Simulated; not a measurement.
# Mo_B (−1) in a 54-atom cell of BP (F-43m)

Aim: the structure, spin and electronic states of Mo_B in BP (F-43m) with charge −1. The model is a cell of 54 host atoms with 1 B taken out and 1 Mo put in.

Program: an electronic-structure code. Level of theory: plane-wave PAW DFT, r2SCAN; relaxation and single points of a defect supercell at fixed charge in a uniform background. Results are calculated unless marked as measured.

**1. Starting point**

The cell holds 54 atoms: 26 B, 27 P and 1 Mo. Cell: a = 9.623 Å, b = 9.623 Å, c = 9.623 Å, α = 60.0°, β = 60.0°, γ = 60.0°. It derives from BP (space group F-43m). Nearest the centre at fractional (0.667, 0.333, 0.667): Mo47 at 0.00 Å, P22 at 1.96 Å, P40 at 1.96 Å, P24 at 1.96 Å, P28 at 1.96 Å, B41 at 3.21 Å, B35 at 3.21 Å, B29 at 3.21 Å. The cell carries charge −1.

The host's dielectric constants go in as inputs: 9.31 for the electrons alone, 9.42 with the ions, computed on the host (DFPT, PBEsol, on the r2SCAN cell), and a cell off the functional's own equilibrium shifts the ionic part.

The cell's shortest repeat is 9.6 Å.

Spin is on, and the cell's moment is fixed at 4 μB.

**2. Relaxation, r2SCAN**

Each atom starts 0.05 Å or so off its site in a random direction: a symmetric start keeps its symmetry, and would miss off-centre moves and Jahn–Teller distortions. Forces are taken on a 2×2×2 shifted mesh. The cell holds 1 electron more than the neutral one, with a uniform background that keeps it neutral on the whole. The moment is locked at 4 μB to get this spin state; other moments, where tried, are runs of their own.

Input file qm1_M4.relax/input.yaml:

```yaml
crystal:
  lattice:
    - [0.0, 6.80455623, 6.80455623]
    - [6.80455623, 0.0, 6.80455623]
    - [6.80455623, 6.80455623, 0.0]
  atoms:
    - { symbol: B, position: [0.0, 0.0, 0.0] }
    - { symbol: P, position: [0.25, 0.25, 0.25] }
    - { symbol: B, position: [0.0, 0.0, 0.33333333] }
    - { symbol: P, position: [0.25, 0.25, 0.58333333] }
    - { symbol: B, position: [0.0, 0.0, 0.66666667] }
    - { symbol: P, position: [0.25, 0.25, 0.91666667] }
    - { symbol: B, position: [0.0, 0.33333333, 0.0] }
    - { symbol: P, position: [0.25, 0.58333333, 0.25] }
    - { symbol: B, position: [0.0, 0.33333333, 0.33333333] }
    - { symbol: P, position: [0.25, 0.58333333, 0.58333333] }
    - { symbol: B, position: [0.0, 0.33333333, 0.66666667] }
    - { symbol: P, position: [0.25, 0.58333333, 0.91666667] }
    - { symbol: B, position: [0.0, 0.66666667, 0.0] }
    - { symbol: P, position: [0.25, 0.91666667, 0.25] }
    - { symbol: B, position: [0.0, 0.66666667, 0.33333333] }
    - { symbol: P, position: [0.25, 0.91666667, 0.58333333] }
    - { symbol: B, position: [0.0, 0.66666667, 0.66666667] }
    - { symbol: P, position: [0.25, 0.91666667, 0.91666667] }
    - { symbol: B, position: [0.33333333, 0.0, 0.0] }
    - { symbol: P, position: [0.58333333, 0.25, 0.25] }
    - { symbol: B, position: [0.33333333, 0.0, 0.33333333] }
    - { symbol: P, position: [0.58333333, 0.25, 0.58333333] }
    - { symbol: B, position: [0.33333333, 0.0, 0.66666667] }
    - { symbol: P, position: [0.58333333, 0.25, 0.91666667] }
    - { symbol: B, position: [0.33333333, 0.33333333, 0.0] }
    - { symbol: P, position: [0.58333333, 0.58333333, 0.25] }
    - { symbol: B, position: [0.33333333, 0.33333333, 0.33333333] }
    - { symbol: P, position: [0.58333333, 0.58333333, 0.58333333] }
    - { symbol: B, position: [0.33333333, 0.33333333, 0.66666667] }
    - { symbol: P, position: [0.58333333, 0.58333333, 0.91666667] }
    - { symbol: B, position: [0.33333333, 0.66666667, 0.0] }
    - { symbol: P, position: [0.58333333, 0.91666667, 0.25] }
    - { symbol: B, position: [0.33333333, 0.66666667, 0.33333333] }
    - { symbol: P, position: [0.58333333, 0.91666667, 0.58333333] }
    - { symbol: B, position: [0.33333333, 0.66666667, 0.66666667] }
    - { symbol: P, position: [0.58333333, 0.91666667, 0.91666667] }
    - { symbol: B, position: [0.66666667, 0.0, 0.0] }
    - { symbol: P, position: [0.91666667, 0.25, 0.25] }
    - { symbol: B, position: [0.66666667, 0.0, 0.33333333] }
    - { symbol: P, position: [0.91666667, 0.25, 0.58333333] }
    - { symbol: B, position: [0.66666667, 0.0, 0.66666667] }
    - { symbol: P, position: [0.91666667, 0.25, 0.91666667] }
    - { symbol: B, position: [0.66666667, 0.33333333, 0.0] }
    - { symbol: P, position: [0.91666667, 0.58333333, 0.25] }
    - { symbol: B, position: [0.66666667, 0.33333333, 0.33333333] }
    - { symbol: P, position: [0.91666667, 0.58333333, 0.58333333] }
    - { symbol: Mo, position: [0.66666667, 0.33333333, 0.66666667], spin: 4.0 }
    - { symbol: P, position: [0.91666667, 0.58333333, 0.91666667] }
    - { symbol: B, position: [0.66666667, 0.66666667, 0.0] }
    - { symbol: P, position: [0.91666667, 0.91666667, 0.25] }
    - { symbol: B, position: [0.66666667, 0.66666667, 0.33333333] }
    - { symbol: P, position: [0.91666667, 0.91666667, 0.58333333] }
    - { symbol: B, position: [0.66666667, 0.66666667, 0.66666667] }
    - { symbol: P, position: [0.91666667, 0.91666667, 0.91666667] }
  host:
    repeats: [3, 3, 3]
    atoms:
      - { symbol: B, position: [0.0, 0.0, 0.0] }
      - { symbol: P, position: [0.75, 0.75, 0.75] }
total_charge: -1
basis:
  ecutwfc: 500
  xc_grid: 2
hamiltonian:
  xc: r2scan
  pseudopotentials: { kind: paw, paw: { folder: soft_1 } }
kpoints:
  mp_grid: { grid: [2, 2, 2], shift: [0.5, 0.5, 0.5] }
magnetization:
  spin_polarized: true
  initial_magnetization: 4
  spin_locking: { lock_magnetization: hard }
scf:
  occupations: { method: fixed }
  max_iter: 100
output:
  forces: true
  charged_corrections:
    epsilon: 9.31
    static_epsilon: 9.42
    defect_position: [0.666667, 0.333333, 0.666667]
relax:
  f_tol: 0.02
  max_steps: 80
  random_displacement: { amplitude: 0.05, seed: 265 }
checkpoint:
  write: "../qm1_M4.relax.run"
  compress: false
  write_wavefunctions: true
  write_every: 100000
```

Started as:

```bash
> dft run input.yaml --threads 4 --pin off --max-ram 7536MiB --backend cpu --events-out ev --progress --plain --runs-dir out
```

Numbers of over 12 decimals in the logs are rounded to 6 here.

The log of the run:

```text
[... repeated set-up lines and file paths are left out, and long positions are rounded to six places ...]
Warning: This run holds its total moment fixed (magnetization.spin_locking.lock_magnetization: hard) and mixes its density by anderson or broyden (scf.mixing.algorithm, typed or taken by auto). [...]
Engine: dft, aarch64-unknown-linux-gnu
Pseudopotentials: kind: paw
Pseudopotential: B, paw, valence charge 3, recommended cutoff 500 eV (meta_gga), soft_1/B.paw
Pseudopotential: P, paw, valence charge 5, recommended cutoff 500 eV (meta_gga), soft_1/P.paw
Pseudopotential: Mo, paw, valence charge 14, recommended cutoff 500 eV (meta_gga), soft_1/Mo.paw
Functional definition: r2SCAN
  parameter k0 = 0.174
  parameter k1 = 0.065
  parameter a1 = 4.9479
  exchange = r2scan_x(k0 = k0, k1 = k1, a1 = a1)
  correlation = r2scan_c
Crystal: 54 atoms, lattice volume = 630.129 Å³
Basis set: ecut = 500 eV, 16049 PW (Γ), exchange–correlation on 144×144×144 points (8 copies of the dense FFT grid, shifted against one another)
Bands: 170, of which v1, the nominal top of the filled ones, is band 114 counted from 1 (113 counted from 0)
Symmetry: 1 space group operations
k-points: 4 of 8 (time reversal used)
Non-local potential: B, projectors of the file, l = 0: 2, l = 1: 2, l = 2: 1
Non-local potential: P, projectors of the file, l = 0: 2, l = 1: 2, l = 2: 1
Non-local potential: Mo, projectors of the file, l = 0: 3, l = 1: 2, l = 2: 2, l = 3: 1
PAW form: soft (Blöchl's): semilocal exchange-correlation on the pseudo side does not see the compensation charge
PAW frozen core: B, regenerated for the run's functional (the file was generated under x = pbe(κ = 0.804, μ = 0.219515), c = pbe(β = 0.066725))
PAW frozen core: P, regenerated for the run's functional (the file was generated under x = pbe(κ = 0.804, μ = 0.219515), c = pbe(β = 0.066725))
PAW frozen core: Mo, regenerated for the run's functional (the file was generated under x = pbe(κ = 0.804, μ = 0.219515), c = pbe(β = 0.066725))
PAW one-centre angular grid: B, 302 points (default); XC on 223 of its mesh's 2233 points in the sphere
PAW one-centre angular grid: P, 302 points (default); XC on 160 Gauss nodes
PAW one-centre angular grid: Mo, 590 points (default); XC on 160 Gauss nodes
Initial density: superposition of atomic densities (chi_scale 0.1, normalization cell)
Starting moments: Σ|m| = 4 μB on 1 of 54 sites
Initial wavefunctions: pseudopotential atomic-orbital guess
Functional: x = r2scan, c = r2scan; τ floored in thin density (d = 2e-4 eV/Å³)
SCF iter   1: F=—  HF=-29544.421264 eV  |F-HF|=—  |Δ(HF+E_count)|=         —  Δρ=4.89e-2 (↑4.89e-2 ↓4.70e-2)  dr2=4.66e1  dr2_τ=1.61e0  dr2_m=3.13e0  M=4.000 μB ∫|m|=4.016 μB  β_m=1.20  ethr=3.10e-3  ⟨swp⟩=6.1  Hψ=4967  notcnv=0  defer=409
preconditioner: auto → Resta (q_TF=auto, 2.303 Å⁻¹)  ε∞=4.6  [insulator: Δε(μ)=0.027 eV  Ē_g=11.571 eV  n_scr=136 (ndim 8)  ℏωp=21.9 eV  f_vac=0.000  ε∞_Penn≈4.6]
spin=Collinear: Resta preconditioning applied to the charge; magnetization (m = ρ↑ − ρ↓) channel mixes plain (no charge-response kernel on spin).
SCF iter   2: F=—  HF=-29540.141802 eV  |F-HF|=—  |Δ(HF+E_count)|=    4.28e0  Δρ=2.92e-2 (↑2.91e-2 ↓2.92e-2)  dr2=2.11e1  dr2_τ=6.28e-2  dr2_m=9.56e-3  M=4.000 μB ∫|m|=4.056 μB  β_m=1.20  ethr=3.10e-3  ⟨swp⟩=2.9  Hψ=2368  notcnv=0  defer=429  κ⁻¹=1.0e0(r=1)
SCF iter   3: F=—  HF=-29537.548181 eV  |F-HF|=—  |Δ(HF+E_count)|=    2.59e0  Δρ=1.39e-2 (↑1.39e-2 ↓1.38e-2)  dr2=4.33e0  dr2_τ=2.33e-2  dr2_m=2.77e-2  M=4.000 μB ∫|m|=4.103 μB  β_m=1.20  ethr=3.10e-3  ⟨swp⟩=2.0  Hψ=1767  notcnv=0  defer=427  κ⁻¹=1.9e-1(r=2)
SCF iter   4: F=—  HF=-29537.266043 eV  |F-HF|=—  |Δ(HF+E_count)|=   2.82e-1  Δρ=5.26e-3 (↑5.26e-3 ↓5.23e-3)  dr2=7.43e-1  dr2_τ=2.45e-3  dr2_m=1.09e-3  M=4.000 μB ∫|m|=4.085 μB  β_m=1.20  ethr=1.90e-3  ⟨swp⟩=3.0  Hψ=1877  notcnv=0  defer=430  κ⁻¹=9.8e-3(r=3)
SCF iter   5: F=—  HF=-29537.235775 eV  |F-HF|=—  |Δ(HF+E_count)|=   3.03e-2  Δρ=1.71e-3 (↑1.71e-3 ↓1.71e-3)  dr2=7.32e-2  dr2_τ=3.48e-4  dr2_m=1.17e-3  M=4.000 μB ∫|m|=4.059 μB  β_m=1.20  ethr=3.26e-4  ⟨swp⟩=3.1  Hψ=2020  notcnv=0  defer=432  κ⁻¹=3.3e-3(r=4)
SCF iter   6: F=—  HF=-29537.248698 eV  |F-HF|=—  |Δ(HF+E_count)|=   1.29e-2  Δρ=8.57e-4 (↑8.57e-4 ↓8.03e-4)  dr2=1.65e-2  dr2_τ=2.03e-4  dr2_m=2.53e-4  M=4.000 μB ∫|m|=4.062 μB  β_m=1.20  ethr=3.21e-5  ⟨swp⟩=3.5  Hψ=1987  notcnv=0  defer=432  κ⁻¹=1.9e-4(r=5)
SCF iter   7: F=—  HF=-29537.251109 eV  |F-HF|=—  |Δ(HF+E_count)|=   2.41e-3  Δρ=4.58e-4 (↑4.25e-4 ↓4.58e-4)  dr2=3.31e-3  dr2_τ=6.55e-5  dr2_m=6.35e-5  M=4.000 μB ∫|m|=4.071 μB  β_m=1.20  ethr=7.24e-6  ⟨swp⟩=3.0  Hψ=1824  notcnv=0  defer=432  κ⁻¹=1.2e-4(r=6)
SCF iter   8: F=—  HF=-29537.252519 eV  |F-HF|=—  |Δ(HF+E_count)|=   1.41e-3  Δρ=2.36e-4 (↑2.36e-4 ↓2.19e-4)  dr2=9.32e-4  dr2_τ=1.66e-5  dr2_m=5.11e-5  M=4.000 μB ∫|m|=4.070 μB  β_m=1.20  ethr=1.45e-6  ⟨swp⟩=3.0  Hψ=2427  notcnv=0  defer=432  κ⁻¹=2.0e-5(r=7)
SCF iter   9: F=—  HF=-29537.252877 eV  |F-HF|=—  |Δ(HF+E_count)|=   3.58e-4  Δρ=1.58e-4 (↑1.58e-4 ↓1.57e-4)  dr2=3.23e-4  dr2_τ=6.93e-6  dr2_m=2.46e-6  M=4.000 μB ∫|m|=4.069 μB  β_m=1.20  ethr=4.09e-7  ⟨swp⟩=2.1  Hψ=1868  notcnv=0  defer=432  κ⁻¹=6.8e-6(r=8)
SCF iter  10: F=—  HF=-29537.253064 eV  |F-HF|=—  |Δ(HF+E_count)|=   1.88e-4  Δρ=5.92e-5 (↑5.92e-5 ↓5.91e-5)  dr2=5.14e-5  dr2_τ=8.62e-7  dr2_m=4.31e-7  M=4.000 μB ∫|m|=4.069 μB  β_m=1.20  ethr=1.42e-7  ⟨swp⟩=2.9  Hψ=1943  notcnv=0  defer=432  κ⁻¹=2.6e-6(r=8)
SCF iter  11: F=-29537.253092 eV  HF=-29537.253094 eV  |F-HF|=1.53e-6  |Δ(HF+E_count)|=   2.90e-5  Δρ=1.27e-5 (↑1.27e-5 ↓1.20e-5)  dr2=2.52e-6  dr2_τ=8.15e-8  dr2_m=1.08e-7  M=4.000 μB ∫|m|=4.069 μB  ethr=4.39e-9  ⟨swp⟩=3.0  Hψ=4464  notcnv=0
SCF 1 converged in 11 iterations: F = -29537.253092 eV  dr2 = 2.52e-6
  greatest PAW one-centre occupation: 1.002 electrons in one spin orbital (limit 2), on the Mo atom at site 46 (counted from 0), in its partial waves of l = 1
relax step   1: F+E_penalty+E_count = -29537.25309197 eV  Δ(F+E_penalty+E_count) = +0.000e0 eV  max|allowed force component| = 7.305e0 eV/Å  Δτ_max = 0.0000 Å  (11 SCF iters, dr2 threshold 1.00e-5 eV, accepted)
[... the SCF cycles and remarks between the steps are left out from here to the last step ...]
relax step   2: F+E_penalty+E_count = -29542.98391054 eV  Δ(F+E_penalty+E_count) = -5.731e0 eV  max|allowed force component| = 2.503e0 eV/Å  Δτ_max = 0.1949 Å  (8 SCF iters, dr2 threshold 1.00e-4 eV, accepted)
[...]
SCF iter   2: F=—  HF=-29544.405569 eV  |F-HF|=—  |Δ(HF+E_count)|=   2.02e-3  Δρ=1.10e-4 (↑1.10e-4 ↓1.01e-4)  dr2=1.56e-4  dr2_τ=1.92e-6  dr2_m=6.13e-6  M=4.000 μB ∫|m|=4.142 μB  β_m=1.20  ethr=1.29e-7  ⟨swp⟩=2.9  Hψ=2368  notcnv=0  defer=432  κ⁻¹=1.0e0(r=1)
SCF iter   3: F=—  HF=-29544.405580 eV  |F-HF|=—  |Δ(HF+E_count)|=   1.13e-5  Δρ=7.51e-5 (↑7.46e-5 ↓7.51e-5)  dr2=8.33e-5  dr2_τ=9.03e-7  dr2_m=1.05e-7  M=4.000 μB ∫|m|=4.142 μB  β_m=1.20  ethr=6.85e-8  ⟨swp⟩=2.0  Hψ=1873  notcnv=0  defer=432  κ⁻¹=1.6e-2(r=2)
SCF iter   4: F=—  HF=-29544.405349 eV  |F-HF|=—  |Δ(HF+E_count)|=   2.32e-4  Δρ=2.48e-5 (↑2.25e-5 ↓2.48e-5)  dr2=7.13e-6  dr2_τ=1.56e-7  dr2_m=2.14e-7  M=4.000 μB ∫|m|=4.142 μB  β_m=1.20  ethr=3.65e-8  ⟨swp⟩=2.0  Hψ=1871  notcnv=0  defer=431  κ⁻¹=3.6e-3(r=3)
SCF iter   5: F=—  HF=-29544.405352 eV  |F-HF|=—  |Δ(HF+E_count)|=   2.88e-6  Δρ=8.16e-6 (↑7.88e-6 ↓8.16e-6)  dr2=1.26e-6  dr2_τ=1.25e-8  dr2_m=1.82e-8  M=4.000 μB ∫|m|=4.142 μB  β_m=1.20  ethr=3.13e-9  ⟨swp⟩=3.0  Hψ=1887  notcnv=0  defer=431  κ⁻¹=6.0e-4(r=4)
SCF iter   6: F=—  HF=-29544.405352 eV  |F-HF|=—  |Δ(HF+E_count)|=   2.61e-7  Δρ=3.60e-6 (↑3.60e-6 ↓3.16e-6)  dr2=1.77e-7  dr2_τ=2.34e-9  dr2_m=7.28e-9  M=4.000 μB ∫|m|=4.142 μB  β_m=1.20  ethr=5.54e-10  ⟨swp⟩=2.8  Hψ=1882  notcnv=0  defer=431  κ⁻¹=1.0e-4(r=5)
SCF iter   7: F=-29544.405352 eV  HF=-29544.405352 eV  |F-HF|=2.08e-8  |Δ(HF+E_count)|=   1.18e-7  Δρ=1.58e-6 (↑1.58e-6 ↓1.49e-6)  dr2=3.78e-8  dr2_τ=4.81e-10  dr2_m=7.39e-10  M=4.000 μB ∫|m|=4.142 μB  ethr=4.39e-11  ⟨swp⟩=4.9  Hψ=3639  notcnv=0
SCF 10 converged in 7 iterations: F = -29544.405352 eV  dr2 = 3.78e-8
relax step  10: F+E_penalty+E_count = -29544.40535224 eV  Δ(F+E_penalty+E_count) = -3.133e-4 eV  max|allowed force component| = 4.925e-3 eV/Å  Δτ_max = 0.0059 Å  (7 SCF iters, accepted)
NSCF: frozen V_eff on 4 k-points
the band table was solved once a step of the walk had ended and its energy, with any forces and stress, was formed, with the checks that follow a solve (8119 applications of the Hamiltonian). They found nothing against the state; [...]
iter 1 solved again at ethr=1.66e-11 eV; its pass at ethr=3.10e-3 eV (dr2=3.78e-8 eV) is discarded
SCF iter   1: F=—  HF=-29544.405352 eV  |F-HF|=—  |Δ(HF+E_count)|=         —  Δρ=1.58e-6 (↑1.58e-6 ↓1.49e-6)  dr2=3.78e-8  dr2_τ=4.81e-10  dr2_m=7.37e-10  M=4.000 μB ∫|m|=4.142 μB  β_m=1.20  ethr=1.66e-11  ⟨swp⟩=1.0  Hψ=3792  notcnv=0
SCF iter   2: F=-29544.405352 eV  HF=-29544.405352 eV  |F-HF|=1.23e-8  |Δ(HF+E_count)|=   1.39e-8  Δρ=1.15e-6 (↑1.15e-6 ↓1.12e-6)  dr2=2.11e-8  dr2_τ=2.45e-10  dr2_m=6.55e-11  M=4.000 μB ∫|m|=4.142 μB  ethr=1.66e-11  ⟨swp⟩=3.5  Hψ=3220  notcnv=0
SCF 11 converged in 2 iterations: F = -29544.405352 eV  dr2 = 2.11e-8
NSCF: frozen V_eff on 4 k-points
the band table was solved once a step of the walk had ended and its energy, with any forces and stress, was formed, with the checks that follow a solve (4994 applications of the Hamiltonian). They found nothing against the state; [...]
SCF converged after 2 iterations
Stability not checked: this state was not tested for a lower state beside it, because the mixer in use, unlike msr1, does not test its closes by its own steps (another_mixer; see scf.mixing.algorithm and scf.lower_state_search)
Magnetization: 4.0000 μB (116.0000 up, 112.0000 down)
Absolute magnetization: 4.1465 μB (∫|ρ↑−ρ↓|, with the PAW one-centre terms)
Spin contamination: 0.0281 ħ² per cell (⟨S²⟩ above its minimum at these occupations)
Per-site moments (μB) at R_I (Å): [(0.00258276, 0.809543), (0.014430, 0.799704), (0.00616749, 0.809158), [... 51 left out ...]
Free energy (F): -29544.405352 eV
Harris-Foulkes:  -29544.405352 eV  (|F-HF|=1.23e-8)
Internal energy: -29544.405352 eV  (E = F + TS)
E sigma→0 (E₀):  -29544.405352 eV
Fermi energy:    11.108294 (↑ 11.503044, ↓ 9.263599) eV
--- Per-component energies (eV) ---
  E_band       = 388.315098
  E_kinetic    = 3679.249556
  E_local      = -3225.577371  (includes V_loc(G=0)·N_el)
  E_nonlocal   = 1200.652084
  E_hartree    = 1099.826987
  E_xc         = -2899.090567
  E_vxc        = -3175.107673  (∫ρ·V_xc dr)
  E_paw        = -20585.037074  (= ΣΔE_a)
  E_vpaw       = -440.237894  (= ΣTr[D̂ρ^β])
  E_aug_tail   = 0.000031  (compensation charges beyond the density's cutoff)
  E_vtau       = 149.682286  (kinetic-family band-sum trace: ∫τ·v_τ [+ j·A + Jᵃ·Aᵃ] dr)
  E_ewald      = -8811.275560
  E_core_change = -3.153439  (= ΣΔE_core)
  E_smearing   = -0.000000  (= −TS)
  E_closure    = -0.000000  (closes the sum)
  E_deformation_potential = -16.744675  (in the stress; not in F)
  Σ components = -29544.405352   (vs F -29544.405352, Δ=0.00e0)
--- Forces (eV/Å), atoms counted from 1 ---
  atom   1  B     -0.00081024    -0.00086780    -0.00149941
  atom   2  P     -0.00051380    -0.00081455     0.00007482
  [... 19 atoms left out ...]
  atom  22  P     -0.00055075    -0.00303508     0.00322197
  [... 1 atom left out ...]
  atom  24  P     -0.00125525    -0.00043059    -0.00029944
  atom  25  B     -0.00071948     0.00013005    -0.00008273
  [... 2 atoms left out ...]
  atom  28  P      0.00073295    -0.00086167     0.00113917
  atom  29  B      0.00018304     0.00072346    -0.00021486
  [... 5 atoms left out ...]
  atom  35  B      0.00005666    -0.00098396    -0.00034773
  [... 4 atoms left out ...]
  atom  40  P     -0.00038435     0.00136859     0.00037158
  atom  41  B      0.00048256     0.00111782    -0.00071778
  [... 3 atoms left out ...]
  atom  45  B     -0.00018843    -0.00069777    -0.00032036
  [... 1 atom left out ...]
  atom  47  Mo    -0.00095318    -0.00152267    -0.00136651
  [... 7 atoms left out ...]
  max |Σ_I F_I| component: 7.10e-3 eV/Å
--- Charged-cell corrections in eV (Makov–Payne, q = -1.000 e, ε = 9.420) ---
  F (periodic)     = -29544.405352  (uncorrected; the corrections below are reported, never added to it)
  E_corr1          = +0.257494  (monopole, q²α_M/2εL)
  F Makov-Payne    = -29544.147858  (F + E_corr1; no measured alignment; for a localised charge, not one spread in a band: unchecked)
  no potential alignment in this run, which stands beside a crystal: run the host's input off dft write-host-input, and read the two finished runs by dft place-levels (neither reads a slab, a wire or a sheet, whose cell leaves a vacuum)
--- Band table (eV; the first three rows and the last of 8) ---
  k-point 0 ↑: bands = ["-52.5644", "-26.2758", "-26.2740", "-26.1390", [... 162 left out ...] "16.2289", "16.3345", "16.7388", "16.7609"]
  k-point 1 ↑: bands = ["-52.5644", "-26.2758", "-26.2740", "-26.1390", [... 162 left out ...] "16.1037", "16.1818", "16.2154", "16.2205"]
  [... further k-points left out ...]
--- Relaxed structure (10 steps of the walk, 10 accepted, 0 SCFs on fresh bases) ---
  F+E_penalty+E_count = -29544.40535224 eV   max|allowed force component| = 4.925e-3 eV/Å
  atoms:
    - { symbol: B, position: [0.002286, 0.000737, 0.000674] }
    - { symbol: P, position: [0.252403, 0.250584, 0.250758] }
    [... 19 atoms left out ...]
    - { symbol: P, position: [0.557780, 0.222614, 0.556207] }
    [... 1 atom left out ...]
    - { symbol: P, position: [0.578575, 0.243802, 0.938323] }
    - { symbol: B, position: [0.332988, 0.333959, 0.004027] }
    [... 2 atoms left out ...]
    - { symbol: P, position: [0.578919, 0.604723, 0.577201] }
    - { symbol: B, position: [0.324756, 0.336777, 0.670230] }
    [... 5 atoms left out ...]
    - { symbol: B, position: [0.333002, 0.670394, 0.667541] }
    [... 4 atoms left out ...]
    - { symbol: P, position: [0.939883, 0.243904, 0.576957] }
    - { symbol: B, position: [0.671779, -0.010151, 0.670136] }
    [... 3 atoms left out ...]
    - { symbol: B, position: [0.671885, 0.336786, 0.323066] }
    [... 1 atom left out ...]
    - { symbol: Mo, position: [0.652769, 0.317643, 0.651186] }
    [... 7 atoms left out ...]
```

Wall time 10 min (4 threads of Arm Neoverse V1, shared host); peak memory 3.7 GiB; 41 min of CPU time.

Step by step:

```csv
step,energy less that of the first step (eV),largest force component (eV/Å)
1,0.0000,7.3053
2,-5.7308,2.5030
3,-6.9848,0.2400
4,-7.0193,0.1983
5,-7.0962,0.2257
6,-7.1261,0.2985
7,-7.1464,0.1665
8,-7.1514,0.0324
9,-7.1519,0.0318
10,-7.1523,0.0049
```

The atoms that moved most (Å, from the sites as typed, ahead of the random displacement, the mean shift of all atoms taken out):

```csv
atom,dx,dy,dz,length
P22,-0.369,-0.368,-0.370,0.639
Mo47,-0.210,-0.209,-0.211,0.364
P24,0.107,0.106,-0.084,0.172
P40,-0.083,0.105,0.107,0.172
P28,0.106,-0.081,0.106,0.170
B45,-0.045,-0.044,0.050,0.080
B29,0.050,-0.043,-0.044,0.079
B41,-0.044,0.049,-0.044,0.079
```

The largest force component ends at 0.0049 eV/Å, within the tolerance of 0.02 eV/Å. The energy fell by 7.15 eV, counted from the randomly displaced start.

Neighbours of Mo47 at the end:

```csv
atom,distance (Å)
P22,2.239
P28,2.285
P40,2.285
P24,2.285
B41,2.983
B29,2.984
B45,2.985
B5,3.257
B37,3.257
B35,3.259
B25,3.260
B51,3.260
B9,3.260
```

[end of part 1 of 2]

[Logs are printed without paths, hosts, clocks, repeated set-up lines and the standing remarks that a program may print on its own settings, such as how far it seeks lower states.]

[Hosts, paths, dates, database ids (printed as entryN), source tags and the programs' standing remarks are cut or masked in the printed files.]

[A defect's name tells the site on which it was built; relaxed atoms can leave that site.]

[For some hosts the program warned that the k-mesh of the response run may be too coarse for force constants and the static dielectric constant; such warnings are not shown here.]
